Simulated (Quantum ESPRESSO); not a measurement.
# Grüneisen parameters and expansion of ZrO2 (P2_1/c), part 3 of 8

Wanted: mode Grüneisen parameters of ZrO2 and a free-energy fit over volumes.

Quantum ESPRESSO 7.5; DFT PBE, scalar-relativistic, plane waves, GBRV ultrasoft pseudopotentials.

So far. Step 2 (A first coarse run): The start is under 4.9 GPa at this level and looks like an insulator or semiconductor on this mesh. Step 3 (Finding the static equilibrium): After the last step pw.x solved the final cell once more on a basis chosen for it, which moves the energy without moving the atoms.

**4. Self-consistent run**

A tight ground state at this cell gives the energy of this member; its pressure is the stress at this cutoff, which can carry an offset from the finite basis.

scf.in reads:

```
 &control
    calculation='scf',
    prefix='x',
    outdir='./tmp',
    pseudo_dir='./pseudo',
    tprnfor=.true.,
    tstress=.true.,
 /
 &system
    ibrav=0,
    nat=12,
    ntyp=2,
    ecutwfc=45.0,
    ecutrho=270.0,
    occupations='fixed',
    nbnd=50,
 /
 &electrons
    conv_thr=1.0d-12,
    mixing_beta=0.7,
    electron_maxstep=100,
 /
ATOMIC_SPECIES
 Zr     91.2240  Zr.upf
 O      15.9990  O.upf
CELL_PARAMETERS angstrom
     5.190044961    0.000000000   -0.024644727
     0.000000000    5.242380458    0.000000000
    -0.879717547    0.000000000    5.306450379
ATOMIC_POSITIONS crystal
 Zr     0.275787346   0.043803683   0.210007814
 Zr     0.724212654   0.543803683   0.289992186
 Zr     0.724212654   0.956196317   0.789992186
 Zr     0.275787346   0.456196317   0.710007814
 O      0.450940177   0.756746122   0.475512277
 O      0.549059823   0.256746121   0.024487723
 O      0.549059823   0.243253878   0.524487723
 O      0.450940177   0.743253878   0.975512277
 O      0.064997232   0.326353417   0.349979966
 O      0.935002768   0.826353417   0.150020034
 O      0.935002768   0.673646583   0.650020034
 O      0.064997232   0.173646583   0.849979966
K_POINTS automatic
 4 4 4 0 0 0
```

On the command line:

```bash
OMP_NUM_THREADS=1 mpirun -n 8 pw.x -nk 8 -in scf.in > scf.out
```

Log:

```text
[banner, memory and clock lines left out]
Program PWSCF v.7.5

     Message from routine setup:
     using ibrav=0 with symmetry is DISCOURAGED, use correct ibrav instead

     G-vector sticks info

     bravais-lattice index     =            0
     lattice parameter (alat)  =       9.8079  a.u.
     unit-cell volume          =     973.5502 (a.u.)^3
     number of atoms/cell      =           12
     number of atomic types    =            2
     number of electrons       =        96.00
     number of Kohn-Sham states=           50
     kinetic-energy cutoff     =      45.0000  Ry
     charge density cutoff     =     270.0000  Ry
     scf convergence threshold =      1.0E-12
     mixing beta               =       0.7000
     number of iterations used =            8  plain     mixing
     Exchange-correlation= SLA  PW   PBE  PBE
                           (   1   4   3   4   0   0   0)

     celldm(1)=   9.807874  celldm(2)=   0.000000  celldm(3)=   0.000000
     celldm(4)=   0.000000  celldm(5)=   0.000000  celldm(6)=   0.000000

     crystal axes: (cart. coord. in units of alat)
               a(1) = (   0.999989   0.000000  -0.004748 )
               a(2) = (   0.000000   1.010072   0.000000 )
               a(3) = (  -0.169499   0.000000   1.022417 )

     reciprocal axes: (cart. coord. in units 2 pi/alat)
               b(1) = (  1.000799 -0.000000  0.165915 )
               b(2) = ( -0.000000  0.990028 -0.000000 )
               b(3) = (  0.004648 -0.000000  0.978845 )

     PseudoPot. # 1 for Zr read from file:
     ./pseudo/Zr.upf
     Pseudo is Ultrasoft + core correction, Zval = 12.0
     Using radial grid of  887 points,  6 beta functions with:
                l(1) =   0
                l(2) =   0
                l(3) =   1
                l(4) =   1
                l(5) =   2
                l(6) =   2
     Q(r) pseudized with  6 coefficients,  rinner =    1.200   1.200   1.200
                                                       1.200   1.200

     PseudoPot. # 2 for O  read from file:
     ./pseudo/O.upf
     Pseudo is Ultrasoft + core correction, Zval =  6.0
     Using radial grid of  737 points,  5 beta functions with:
                l(1) =   0
                l(2) =   0
                l(3) =   1
                l(4) =   1
                l(5) =   2
     Q(r) pseudized with  8 coefficients,  rinner =    0.900   0.900   0.900
                                                       0.900   0.900

     atomic species   valence    mass     pseudopotential
     Zr               12.00    91.22400     Zr( 1.00)
     O                 6.00    15.99900     O ( 1.00)

      4 Sym. Ops., with inversion, found ( 2 have fractional translation)

   Cartesian axes

     site n.     atom                  positions (alat units)
         1        Zr     tau(   1) = (   0.2401881   0.0442449   0.2134060  )
         2        Zr     tau(   2) = (   0.6750511   0.5492811   0.2930541  )
         3        Zr     tau(   3) = (   0.5903016   0.9658275   0.8042626  )
         4        Zr     tau(   4) = (   0.1554386   0.4607913   0.7246146  )
         5        O      tau(   5) = (   0.3703362   0.7643684   0.4840306  )
         6        O      tau(   6) = (   0.5449030   0.2593322   0.0224295  )
         7        O      tau(   7) = (   0.4601535   0.2457040   0.5336380  )
         8        O      tau(   8) = (   0.2855867   0.7507403   0.9952392  )
         9        O      tau(   9) = (   0.0056752   0.3296406   0.3575169  )
        10        O      tau(  10) = (   0.9095640   0.8346768   0.1489433  )
        11        O      tau(  11) = (   0.8248145   0.6804318   0.6601518  )
        12        O      tau(  12) = (  -0.0790743   0.1753956   0.8687254  )

     number of k points=    30
                       cart. coord. in units 2pi/alat
        k(    1) = (   0.0000000   0.0000000   0.0000000), wk =   0.0312500
        k(    2) = (   0.0011620   0.0000000   0.2447112), wk =   0.0625000
        k(    3) = (  -0.0023240   0.0000000  -0.4894225), wk =   0.0312500
        k(    4) = (   0.0000000   0.2475070   0.0000000), wk =   0.0625000
        k(    5) = (   0.0011620   0.2475070   0.2447112), wk =   0.1250000
        k(    6) = (  -0.0023240   0.2475070  -0.4894225), wk =   0.0625000
        k(    7) = (   0.0000000  -0.4950140   0.0000000), wk =   0.0312500
        k(    8) = (   0.0011620  -0.4950140   0.2447112), wk =   0.0625000
        k(    9) = (  -0.0023240  -0.4950140  -0.4894225), wk =   0.0312500
        k(   10) = (   0.2501998   0.0000000   0.0414788), wk =   0.0625000
        k(   11) = (   0.2513618   0.0000000   0.2861900), wk =   0.0625000
        k(   12) = (   0.2478758   0.0000000  -0.4479437), wk =   0.0625000
        k(   13) = (   0.2490378   0.0000000  -0.2032325), wk =   0.0625000
        k(   14) = (   0.2501998   0.2475070   0.0414788), wk =   0.1250000
        k(   15) = (   0.2513618   0.2475070   0.2861900), wk =   0.1250000
        k(   16) = (   0.2478758   0.2475070  -0.4479437), wk =   0.1250000
[...]
k(   23) = (  -0.4992376   0.0000000   0.1617537), wk =   0.0625000
        k(   24) = (  -0.5027236   0.0000000  -0.5723801), wk =   0.0312500
        k(   25) = (  -0.5003996   0.2475070  -0.0829576), wk =   0.0625000
        k(   26) = (  -0.4992376   0.2475070   0.1617537), wk =   0.1250000
        k(   27) = (  -0.5027236   0.2475070  -0.5723801), wk =   0.0625000
        k(   28) = (  -0.5003996  -0.4950140  -0.0829576), wk =   0.0312500
        k(   29) = (  -0.4992376  -0.4950140   0.1617537), wk =   0.0625000
        k(   30) = (  -0.5027236  -0.4950140  -0.5723801), wk =   0.0312500

     Dense  grid:    72995 G-vectors     FFT dimensions: (  54,  54,  54)

     Smooth grid:    39737 G-vectors     FFT dimensions: (  45,  48,  48)

     Check: negative core charge=   -0.000003

     Initial potential from superposition of free atoms

     starting charge      95.9914, renormalised to      96.0000

     negative rho (up, down):  2.442E-01 0.000E+00
     Starting wfcs are   84 randomized atomic wfcs

     per-process dynamical memory:    80.2 Mb

     Self-consistent Calculation

     iteration #  1     ecut=    45.00 Ry     beta= 0.70
     Davidson diagonalization with overlap
     ethr =  1.00E-02,  avg # of iterations =  2.0

     negative rho (up, down):  2.560E-01 0.000E+00

     total energy              =    -654.54802916 Ry
     estimated scf accuracy    <       4.57936751 Ry

     iteration #  2     ecut=    45.00 Ry     beta= 0.70
     Davidson diagonalization with overlap
     ethr =  4.77E-03,  avg # of iterations =  5.2

     negative rho (up, down):  2.542E-01 0.000E+00

[...]
Davidson diagonalization with overlap
     ethr =  4.53E-13,  avg # of iterations =  2.0

     negative rho (up, down):  2.623E-01 0.000E+00

     total energy              =    -656.87288678 Ry
     estimated scf accuracy    <          7.4E-11 Ry

     iteration # 16     ecut=    45.00 Ry     beta= 0.70
     Davidson diagonalization with overlap
     ethr =  1.00E-13,  avg # of iterations =  4.3

     negative rho (up, down):  2.623E-01 0.000E+00

     total energy              =    -656.87288678 Ry
     estimated scf accuracy    <          2.0E-11 Ry

     iteration # 17     ecut=    45.00 Ry     beta= 0.70
     Davidson diagonalization with overlap
     ethr =  1.00E-13,  avg # of iterations =  1.0

     negative rho (up, down):  2.623E-01 0.000E+00

     total energy              =    -656.87288678 Ry
     estimated scf accuracy    <          4.2E-12 Ry

     iteration # 18     ecut=    45.00 Ry     beta= 0.70
     Davidson diagonalization with overlap
     ethr =  1.00E-13,  avg # of iterations =  1.0

     negative rho (up, down):  2.623E-01 0.000E+00

     End of self-consistent calculation

          k = 0.0000 0.0000 0.0000 (  4983 PWs)   bands (ev):

   -37.4008 -37.3444 -37.3391 -37.3372 -15.9754 -15.9214 -15.9142 -15.6233
   -15.5230 -15.4774 -15.4236 -15.3900 -15.3560 -15.3394 -15.2897 -15.2158
    -7.2398  -6.2640  -6.0831  -6.0567  -5.5515  -5.4838  -5.2983  -5.1873
     5.3204   5.3401   5.7861   5.9195   5.9241   6.2686   7.0217   7.2219
     7.5152   7.6454   7.7602   7.7618   8.3592   8.4752   8.4973   8.5062
     8.6729   9.1091   9.1294   9.4096   9.6612   9.6669  10.0317  10.2226
    14.2783  14.4966

          k = 0.0012 0.0000 0.2447 (  4967 PWs)   bands (ev):

   -37.3924 -37.3517 -37.3390 -37.3384 -15.9238 -15.8684 -15.8385 -15.6740
   -15.6055 -15.4368 -15.4356 -15.4118 -15.3617 -15.3284 -15.3009 -15.2961
    -7.0134  -6.1997  -6.0915  -6.0318  -5.6257  -5.5533  -5.4075  -5.2540
     5.4802   5.6206   5.9060   6.0365   6.2937   6.5012   6.8528   7.1199
     7.1752   7.6224   7.7434   7.8742   8.0571   8.2438   8.2985   8.5733
     8.7805   8.9017   9.0482   9.3576   9.5875   9.6301   9.8623   9.9730
    14.3246  14.5997

          k =-0.0023 0.0000-0.4894 (  4976 PWs)   bands (ev):

   -37.3719 -37.3719 -37.3389 -37.3389 -15.7951 -15.7951 -15.7601 -15.7601
   -15.6145 -15.6145 -15.3886 -15.3886 -15.3795 -15.3795 -15.3191 -15.3191
    -6.4808  -6.4808  -6.0749  -6.0749  -5.5911  -5.5911  -5.4477  -5.4477
     5.8505   5.8505   6.2243   6.2243   6.5697   6.5697   6.8846   6.8846
[...]
14.4628  14.4629

          k = 0.0000 0.2475 0.0000 (  4975 PWs)   bands (ev):

[...]
14.6210  14.6579

          k = 0.0012 0.2475 0.2447 (  4967 PWs)   bands (ev):

[...]
14.4627  14.6371

          k =-0.0023 0.2475-0.4894 (  4974 PWs)   bands (ev):

[...]
14.4856  14.4856

          k = 0.0000-0.4950 0.0000 (  4970 PWs)   bands (ev):

[...]
14.6864  14.6864

          k = 0.0012-0.4950 0.2447 (  4964 PWs)   bands (ev):

[...]
14.6406  14.6406

          k =-0.0023-0.4950-0.4894 (  4980 PWs)   bands (ev):

[...]
14.5559  14.5559

          k = 0.2502 0.0000 0.0415 (  4963 PWs)   bands (ev):

[...]
14.1868  14.4751

          k = 0.2514 0.0000 0.2862 (  4971 PWs)   bands (ev):

[...]
14.0445  14.3588

          k = 0.2479 0.0000-0.4479 (  4979 PWs)   bands (ev):

[...]
14.1566  14.2627

          k = 0.2490 0.0000-0.2032 (  4982 PWs)   bands (ev):

[...]
14.3549  14.3843

          k = 0.2502 0.2475 0.0415 (  4967 PWs)   bands (ev):

[...]
14.2953  14.5424

          k = 0.2514 0.2475 0.2862 (  4979 PWs)   bands (ev):

[...]
k = 0.2479 0.2475-0.4479 (  4964 PWs)   bands (ev):

[...]
k = 0.2490 0.2475-0.2032 (  4966 PWs)   bands (ev):

[...]
k = 0.2502-0.4950 0.0415 (  4954 PWs)   bands (ev):

[...]
k = 0.2514-0.4950 0.2862 (  4950 PWs)   bands (ev):

[...]
k = 0.2479-0.4950-0.4479 (  4954 PWs)   bands (ev):

[...]
k = 0.2490-0.4950-0.2032 (  4944 PWs)   bands (ev):

[...]
k =-0.5004 0.0000-0.0830 (  4958 PWs)   bands (ev):

[...]
k =-0.4992 0.0000 0.1618 (  4952 PWs)   bands (ev):

[...]
13.9181  14.3572

          k =-0.5027 0.0000-0.5724 (  4978 PWs)   bands (ev):

[...]
14.0424  14.0424

          k =-0.5004 0.2475-0.0830 (  4958 PWs)   bands (ev):

[...]
14.1305  14.3770

          k =-0.4992 0.2475 0.1618 (  4953 PWs)   bands (ev):

[...]
14.0481  14.4777

          k =-0.5027 0.2475-0.5724 (  4964 PWs)   bands (ev):

[...]
14.0950  14.0950

          k =-0.5004-0.4950-0.0830 (  4956 PWs)   bands (ev):

[...]
14.4527  14.4527

          k =-0.4992-0.4950 0.1618 (  4938 PWs)   bands (ev):

[...]
7.5520   7.5520   7.7448   7.7448   7.9135   7.9135   8.4958   8.4958
     8.7501   8.7501   9.0010   9.0010   9.2220   9.2220   9.5557   9.5557
    14.3453  14.3453

          k =-0.5027-0.4950-0.5724 (  4936 PWs)   bands (ev):

   -37.3634 -37.3634 -37.3473 -37.3473 -15.9377 -15.9377 -15.8916 -15.8916
   -15.4340 -15.4340 -15.3573 -15.3573 -15.3420 -15.3420 -15.2752 -15.2752
    -6.5593  -6.5593  -6.3225  -6.3225  -5.3969  -5.3969  -5.3047  -5.3047
     6.0824   6.0824   6.3386   6.3386   6.5189   6.5189   6.8672   6.8672
     7.5942   7.5942   7.6369   7.6369   8.0408   8.0408   8.1736   8.1736
     8.7499   8.7499   9.0464   9.0464   9.2567   9.2567   9.5491   9.5491
    14.2373  14.2373

     highest occupied, lowest unoccupied level (ev):    10.2226   13.8735

!    total energy              =    -656.87288678 Ry
     estimated scf accuracy    <          8.0E-14 Ry

     The total energy is the sum of the following terms:
     one-electron contribution =    -139.72446283 Ry
     hartree contribution      =     125.37526805 Ry
     xc contribution           =    -130.14513315 Ry
     ewald contribution        =    -512.37855885 Ry

     convergence has been achieved in  18 iterations

     negative rho (up, down):  2.623E-01 0.000E+00

     Forces acting on atoms (cartesian axes, Ry/au):

     atom    1 type  1   force =    -0.00000865   -0.00000422    0.00000544
     atom    2 type  1   force =     0.00000865   -0.00000422   -0.00000544
     atom    3 type  1   force =     0.00000865    0.00000422   -0.00000544
     atom    4 type  1   force =    -0.00000865    0.00000422    0.00000544
     atom    5 type  2   force =     0.00000961   -0.00001123    0.00000444
     atom    6 type  2   force =    -0.00000961   -0.00001123   -0.00000444
     atom    7 type  2   force =    -0.00000961    0.00001123   -0.00000444
     atom    8 type  2   force =     0.00000961    0.00001123    0.00000444
     atom    9 type  2   force =    -0.00001313    0.00000936   -0.00000342
     atom   10 type  2   force =     0.00001313    0.00000936    0.00000342
     atom   11 type  2   force =     0.00001313   -0.00000936    0.00000342
     atom   12 type  2   force =    -0.00001313   -0.00000936   -0.00000342

     Total force =     0.000050     Total SCF correction =     0.000000

     Computing stress (Cartesian axis) and pressure

     negative rho (up, down):  2.623E-01 0.000E+00
          total   stress  (Ry/bohr**3)                   (kbar)     P=       -0.28
  -0.00000187   0.00000000   0.00000038           -0.27        0.00        0.06
   0.00000000  -0.00000186   0.00000000            0.00       -0.27        0.00
   0.00000038   0.00000000  -0.00000193            0.06        0.00       -0.28

     XML data file, charge density, pseudopotentials, collected wavefunctions
```

Wall time 52 s (8 MPI ranks of Arm Neoverse V1, shared host).

On a basis chosen for the relaxed cell the pressure is -0.027 GPa, small enough for phonons.

**5. Zone-centre response**

In a polar crystal the Born charges and ε∞ give the long-range dipole term that a finite supercell misses. They are those of this k-mesh and were not tested on a denser one; where the gap is small they converge slowly, and the LO modes with them.

ph.in reads:

```
phonons
 &inputph
    prefix='x',
    outdir='./tmp',
    fildyn='x.dyn',
    tr2_ph=1.0d-18,
    epsil=.true.,
 /
0.000000000 0.000000000 0.000000000
```

scf.in is that of step 4.

On the command line:

```bash
OMP_NUM_THREADS=1 mpirun -n 8 ph.x -nk 8 -in ph.in > ph.out
```

Log:

```text
[banner, memory and clock lines left out]
Program PHONON v.7.5

     ./tmp/x.save/

     IMPORTANT: XC functional enforced from input :
     Exchange-correlation= PBE
                           (   1   4   3   4   0   0   0)
     Any further DFT definition will be discarded
     Please, verify this is what you really want

     G-vector sticks info

     Check: negative core charge=   -0.000003

     negative rho (up, down):  2.623E-01 0.000E+00
     Reading collected, re-writing distributed wavefunctions in ./tmp/

     Number and degeneracy of irreps per q-point
       N         xq(1)         xq(2)         xq(3)   N irreps
       1   0.000000000   0.000000000   0.000000000      36
     No degeneracy

     Calculation of q =    0.0000000   0.0000000   0.0000000

     phonons

     bravais-lattice index     =            0
     lattice parameter (alat)  =       9.8079  a.u.
     unit-cell volume          =     973.5502 (a.u.)^3
     number of atoms/cell      =           12
     number of atomic types    =            2
     kinetic-energy cut-off    =      45.0000  Ry
     charge density cut-off    =     270.0000  Ry
     convergence threshold     =      1.0E-18
     beta                      =       0.7000
     number of iterations used =            4
     Exchange-correlation= PBE
                           (   1   4   3   4   0   0   0)

     celldm(1)=    9.80787  celldm(2)=    0.00000  celldm(3)=    0.00000
     celldm(4)=    0.00000  celldm(5)=    0.00000  celldm(6)=    0.00000

     crystal axes: (cart. coord. in units of alat)
               a(1) = (  1.0000  0.0000 -0.0047 )
               a(2) = (  0.0000  1.0101  0.0000 )
               a(3) = ( -0.1695  0.0000  1.0224 )

     reciprocal axes: (cart. coord. in units 2 pi/alat)
               b(1) = (  1.0008 -0.0000  0.1659 )
               b(2) = ( -0.0000  0.9900 -0.0000 )
               b(3) = (  0.0046 -0.0000  0.9788 )

     Atoms inside the unit cell:

     Cartesian axes

     site n.  atom      mass           positions (alat units)
        1  Zr     91.2240   tau(    1) = (    0.24019    0.04424    0.21341  )
        2  Zr     91.2240   tau(    2) = (    0.67505    0.54928    0.29305  )
        3  Zr     91.2240   tau(    3) = (    0.59030    0.96583    0.80426  )
[...]
11  O      15.9990   tau(   11) = (    0.82481    0.68043    0.66015  )
       12  O      15.9990   tau(   12) = (   -0.07907    0.17540    0.86873  )

     Computing dynamical matrix for
                    q = (   0.0000000   0.0000000   0.0000000 )

      5 Sym.Ops. (with q -> -q+G )

     G cutoff =  657.8908  (  72995 G-vectors)     FFT grid: ( 54, 54, 54)
     G cutoff =  438.5938  (  39737 G-vectors)  smooth grid: ( 45, 48, 48)
     number of k points=    30
                       cart. coord. in units 2pi/alat
        k(    1) = (   0.0000000   0.0000000   0.0000000), wk =   0.0312500
[...]
Ex  (        5.52197        0.37779        0.20998 )
      Ey  (        0.18140        5.49589       -0.17973 )
      Ez  (        0.21189       -0.36503        4.94909 )
           atom    3  Zr    Mean Z*:        5.32232
      Ex  (        5.52197       -0.37779        0.20998 )
      Ey  (       -0.18140        5.49589        0.17973 )
      Ez  (        0.21189        0.36503        4.94909 )
[...]
atom    5  O     Mean Z*:       -2.62153
[...]
atom    6  O     Mean Z*:       -2.62153
[...]
atom    7  O     Mean Z*:       -2.62153
[...]
Ex  (       -3.05088        1.20731       -0.19467 )
      Ey  (        1.45655       -2.72486       -0.69783 )
      Ez  (       -0.18244       -0.74488       -2.33725 )
[...]
Ex  (       -3.05088       -1.20731       -0.19467 )
      Ey  (       -1.45655       -2.72486        0.69783 )
      Ez  (       -0.18244        0.74488       -2.33725 )

          Effective charges Sum: Mean:       -0.01417
             -0.01366        0.00000        0.00064
              0.00000       -0.01454       -0.00000
              0.00057        0.00000       -0.01430

          Effective charges (d Force / dE) in cartesian axis with asr applied:
[...]
E*x (        5.52311       -0.37779        0.20993 )
      E*y (       -0.18140        5.49710        0.17973 )
      E*z (        0.21184        0.36503        4.95028 )
[...]
E*x (        5.52311        0.37779        0.20993 )
      E*y (        0.18140        5.49710       -0.17973 )
      E*z (        0.21184       -0.36503        4.95028 )
           atom    3  Zr    Mean Z*:        5.32350
      E*x (        5.52311       -0.37779        0.20993 )
      E*y (       -0.18140        5.49710        0.17973 )
      E*z (        0.21184        0.36503        4.95028 )
           atom    4  Zr    Mean Z*:        5.32350
[...]
atom   11  O     Mean Z*:       -2.70315
      E*x (       -3.04974        1.20731       -0.19472 )
      E*y (        1.45655       -2.72365       -0.69783 )
      E*z (       -0.18249       -0.74488       -2.33606 )
           atom   12  O     Mean Z*:       -2.70315
      E*x (       -3.04974       -1.20731       -0.19472 )
      E*y (       -1.45655       -2.72365        0.69783 )
      E*z (       -0.18249        0.74488       -2.33606 )

     Representation #   1 mode #   1

     Self-consistent Calculation

[...]
End of self-consistent calculation

     Convergence has been achieved

     Representation #   2 mode #   2

     Self-consistent Calculation

[...]
End of self-consistent calculation

     Convergence has been achieved

     Representation #   3 mode #   3

     Self-consistent Calculation

[...]
End of self-consistent calculation

     Convergence has been achieved

[...]
End of self-consistent calculation

     Convergence has been achieved

     Representation #  10 mode #  10

     Self-consistent Calculation

[...]
End of self-consistent calculation

     Convergence has been achieved

     Representation #  11 mode #  11

     Self-consistent Calculation

[...]
thresh= 2.315E-04 alpha_mix =  0.700 |ddv_scf|^2 =  7.105E-06

      thresh= 2.666E-04 alpha_mix =  0.700 |ddv_scf|^2 =  1.335E-07
```

Run time: 46 min. Hardware: 8 MPI ranks.

The run was cut off at its time limit.

(Part 3 of 8 ends here.)

[Logs are printed without paths, hosts, clocks, repeated set-up lines and the standing remarks that a program may print on its own settings, such as how far it seeks lower states.]

[Hosts, paths, dates, database ids (printed as entryN), source tags and the programs' standing remarks are cut or masked in the printed files.]

[A step with changed settings may run another functional than the one named; its input shows which.]

[Of the runs on displaced cells, only some may be shown.]
